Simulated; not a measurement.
# LiF (Griceite, Fm-3m) under biaxial strain in the (111) plane, part 3 of 3

Aim: how do the optical modes of LiF (Griceite, Fm-3m) shift and split under this strain?

DFT LDA, scalar-relativistic, plane waves, PAW; PAW set soft_1.

So far, mean static dielectric tensor (ions relaxed, fixed cell): step 5 (modes at rest) 8.23; step 7 (strain 4 %) 10.5.

## Step 9: Modes of this member: biaxial strain of -4 % in the (111) plane

The zone-centre modes follow for biaxial strain of -4 % in the (111) plane, with the response to a field.

File input.yaml:

```yaml
crystal:
  lattice:
    - [0.0756808927, 1.9511617783, 1.9511617783]
    - [1.9511617783, 0.0756808927, 1.9511617783]
    - [1.9511617783, 1.9511617783, 0.0756808927]
  atoms:
    - { symbol: Li, position: [0.0, 0.0, 0.0] }
    - { symbol: F, position: [0.5, 0.5, 0.5] }
kpoints:
  mp_grid: { grid: [12, 12, 12] }
hamiltonian:
  xc: lda
  pseudopotentials: { kind: paw, paw: { folder: soft_1 }, xc_functional: pbe }
scf:
  occupations: { method: fixed }
output:
  eigenvalues: true
phonons:
  method: dfpt
  dielectric: true
  rigid_motions: translations
```

Command:

```sh
dft run input.yaml --threads 4 --pin off --max-ram 10240MiB --backend cpu --events-out ev --progress --plain --runs-dir out
```

Numbers of over 12 decimals in the logs are rounded to 6 here.

What it wrote:

```text
[...]
Crystal: 2 atoms, lattice volume = 13.992 Å³
Basis set: ecut = 420 eV, 277 PW (Γ), exchange–correlation on 40×40×40 points (8 copies of the dense FFT grid, shifted against one another)
Bands: 9, of which v1, the nominal top of the filled ones, is band 5 counted from 1 (4 counted from 0)
Symmetry: 12 space group operations
k-points: 476 of 1728 (irreducible under 2 space group operations, time reversal used)
[...]
optical modes at Γ + LO–TO along q̂ = [1.0000, 0.0000, 0.0000]:
      ω (cm⁻¹)  modes    IR ((D/Å)²/amu)
[...]
optical modes at Γ + LO–TO along q̂ = [0.0000, 1.0000, 0.0000]:
      ω (cm⁻¹)  modes    IR ((D/Å)²/amu)
[...]
707.91      1             4.8558
  optical modes at Γ + LO–TO along q̂ = [0.0000, 0.0000, 1.0000]:
      ω (cm⁻¹)  modes    IR ((D/Å)²/amu)
        391.72      1             4.7679
        396.46      1             4.9294
        707.91      1             4.8558
[key lines of the parts left out:]
SCF converged after 7 iterations
Free energy (F): -998.669495 eV
Fermi energy:    2.068902 eV
```

It took 11 s on 4 threads of Arm Neoverse N1, shared host; peak memory 0.45 GiB.

Numbers from this step:

| Quantity | Value |
| --- | --- |
| sum-rule residual before enforcement | 3.25e-4 eV/Å² |
| miss of the charge sum rule | 4.26e-6 e |
| highest optical mode at the zone centre (no LO-TO term) | 399.0 cm⁻¹ |
| lowest optical zone-centre mode | 391.7 cm⁻¹ |
| mean high-frequency dielectric constant | 2.139 |
| largest Born charge (third of the trace) | 1.034 e |
| mean static dielectric constant | 6.898 |
| top of the zone-centre spectrum with the field | 707.9 cm⁻¹ |

Without the LO-TO term. Patterns of degenerate modes are one choice out of their space. The modes at Γ (shares of kinetic energy by element, %):

| mode | frequency (cm⁻¹) | symmetry | Li % | F % |
| --- | --- | --- | --- | --- |
| 1 | 0.0 | acoustic | 27 | 73 |
| 2 | 0.0 | acoustic | 27 | 73 |
| 3 | 0.0 | acoustic | 27 | 73 |
| 4 | 391.7 | Eu | 73 | 27 |
| 5 | 391.7 | Eu | 73 | 27 |
| 6 | 399.0 | A2u | 73 | 27 |

Transverse modes. Infrared lines, with heights relative to the strongest:

| position (cm⁻¹) | label | relative intensity |
| --- | --- | --- |
| 392 | Eu | 100 |
| 399 | A2u | 53 |

Without the LO-TO term the lowest optical mode is real, 392 cm⁻¹, and the highest lies at 399.0 cm⁻¹.

For the mean static dielectric tensor (ions relaxed, fixed cell), step 5 gave 8.23; this run, with strain -4 %, gives 6.90 (-16 %).

## Step 10: The series together

The members are set side by side, also those not shown above.

Stress is positive in compression; energies are extrapolated to zero smearing, and E0 is that at rest; the axis is the normal of the plane; the edges not held and the atoms are relaxed in each cell. State of the crystal along the series:

| strain (%) | in-plane stress (GPa) | free strain along [111] (%) | E - E0 (meV/atom) | gap on mesh (eV) | ε∞ along the axis | ε∞ across the axis, mean | ε0 along the axis | ε0 across the axis, mean | largest Born charge in size, a third of the trace (e) |
| --- | --- | --- | --- | --- | --- | --- | --- | --- | --- |
| -4 | 9.624 | 1.811 | 16.62 | 10.22 | 2.161 | 2.128 | 6.965 | 6.864 | 1.034 |
| -3 | 6.893 | 1.359 | 9.098 | 10.09 | 2.149 | 2.126 | 7.233 | 7.142 | 1.035 |
| -2 | 4.392 | 0.9066 | 3.93 | 9.964 | 2.138 | 2.123 | 7.529 | 7.457 | 1.037 |
| -1 | 2.098 | 0.4524 | 0.9598 | 9.837 | 2.128 | 2.12 | 7.858 | 7.816 | 1.038 |
| 0 | -0.003897 | 0 | 0 | 9.709 | 2.118 | 2.118 | 8.227 | 8.227 | 1.04 |
| 1 | -1.927 | -0.46 | 0.9125 | 9.499 | 2.109 | 2.116 | 8.635 | 8.698 | 1.042 |
| 2 | -3.688 | -0.9256 | 3.549 | 9.296 | 2.101 | 2.114 | 9.089 | 9.243 | 1.044 |
| 3 | -5.298 | -1.396 | 7.807 | 9.1 | 2.093 | 2.112 | 9.601 | 9.884 | 1.046 |
| 4 | -6.768 | -1.878 | 13.52 | 8.912 | 2.086 | 2.11 | 10.17 | 10.64 | 1.048 |

Without the LO-TO term; optical modes are counted from below at rest and tracked from member to member by their patterns, and modes that stay within 0.3 cm⁻¹ of each other stand once; labels, where given, are those at rest; the edges not held and the atoms are relaxed in each cell. Optical modes along the series:

| strain (%) | optical mode 1 T1u, singlet (cm⁻¹) | optical mode 2 T1u, doublet (cm⁻¹) |
| --- | --- | --- |
| -4 | 399 | 391.7 |
| -3 | 383.6 | 378.9 |
| -2 | 368.5 | 365.9 |
| -1 | 353.6 | 352.6 |
| 0 | 339.1 | 339.1 |
| 1 | 324.9 | 325.3 |
| 2 | 310.9 | 311.4 |
| 3 | 297.3 | 297.1 |
| 4 | 283.9 | 282.6 |

Value and slope at zero strain of a cubic (a lower polynomial where under five rows exist) through the rows within 2 % of rest. Slopes at rest:

| mode | frequency (cm⁻¹) | shift per percent of strain (cm⁻¹) | shift per GPa of compressive stress (cm⁻¹) |
| --- | --- | --- | --- |
| optical mode 1 T1u, singlet | 339.1 | -14.39 | 7.16 |
| optical mode 2 T1u, doublet | 339.1 | -13.65 | 6.79 |

## Step 11: What came out

```yaml
members: 9
highest_optical_mode_at_the_zone_centre_no_lo_to_term_at_rest: 339.1 cm⁻¹
biaxial_modulus_in_the_111_plane: 201 GPa
optical_mode_1_t1u_singlet_shift_per_percent: -14.39 cm⁻¹
optical_mode_2_t1u_doublet_shift_per_percent: -13.65 cm⁻¹
```

The stress changes by 2.01 GPa for each percent, a biaxial modulus of 201 GPa in the (111) plane. For each percent the free edge responds with -0.46 %. The strain lowers the symmetry: the level at 339.1 cm⁻¹ splits, into 399.0 and 391.7 cm⁻¹ at -4 %. The fastest shift in the table of slopes is -14.4 cm⁻¹ for each percent (optical mode 1 T1u, singlet), or 7.2 cm⁻¹ for each GPa of compressive stress. For small strain, the measured shift of a line that Raman or infrared light can see, divided by its slope, estimates the stress, if the state of stress is of this kind. For infrared-active modes these slopes hold for the transverse lines; longitudinal ones carry the field and shift otherwise. These are harmonic frequencies at zero temperature: anharmonic shifts, linewidths and thermal expansion are left out. The PAW files were made for PBE; the program adapts parts of them to the functional of the run, but their partial waves stay those of PBE, an approximation that was not tested in this session. Only the zone centre was solved, so an instability at another wavevector cannot show here.

[Logs are printed without paths, hosts, clocks, repeated set-up lines and the standing remarks that a program may print on its own settings, such as how far it seeks lower states.]

[Hosts, paths, dates, database ids (printed as entryN), source tags and the programs' standing remarks are cut or masked in the printed files.]
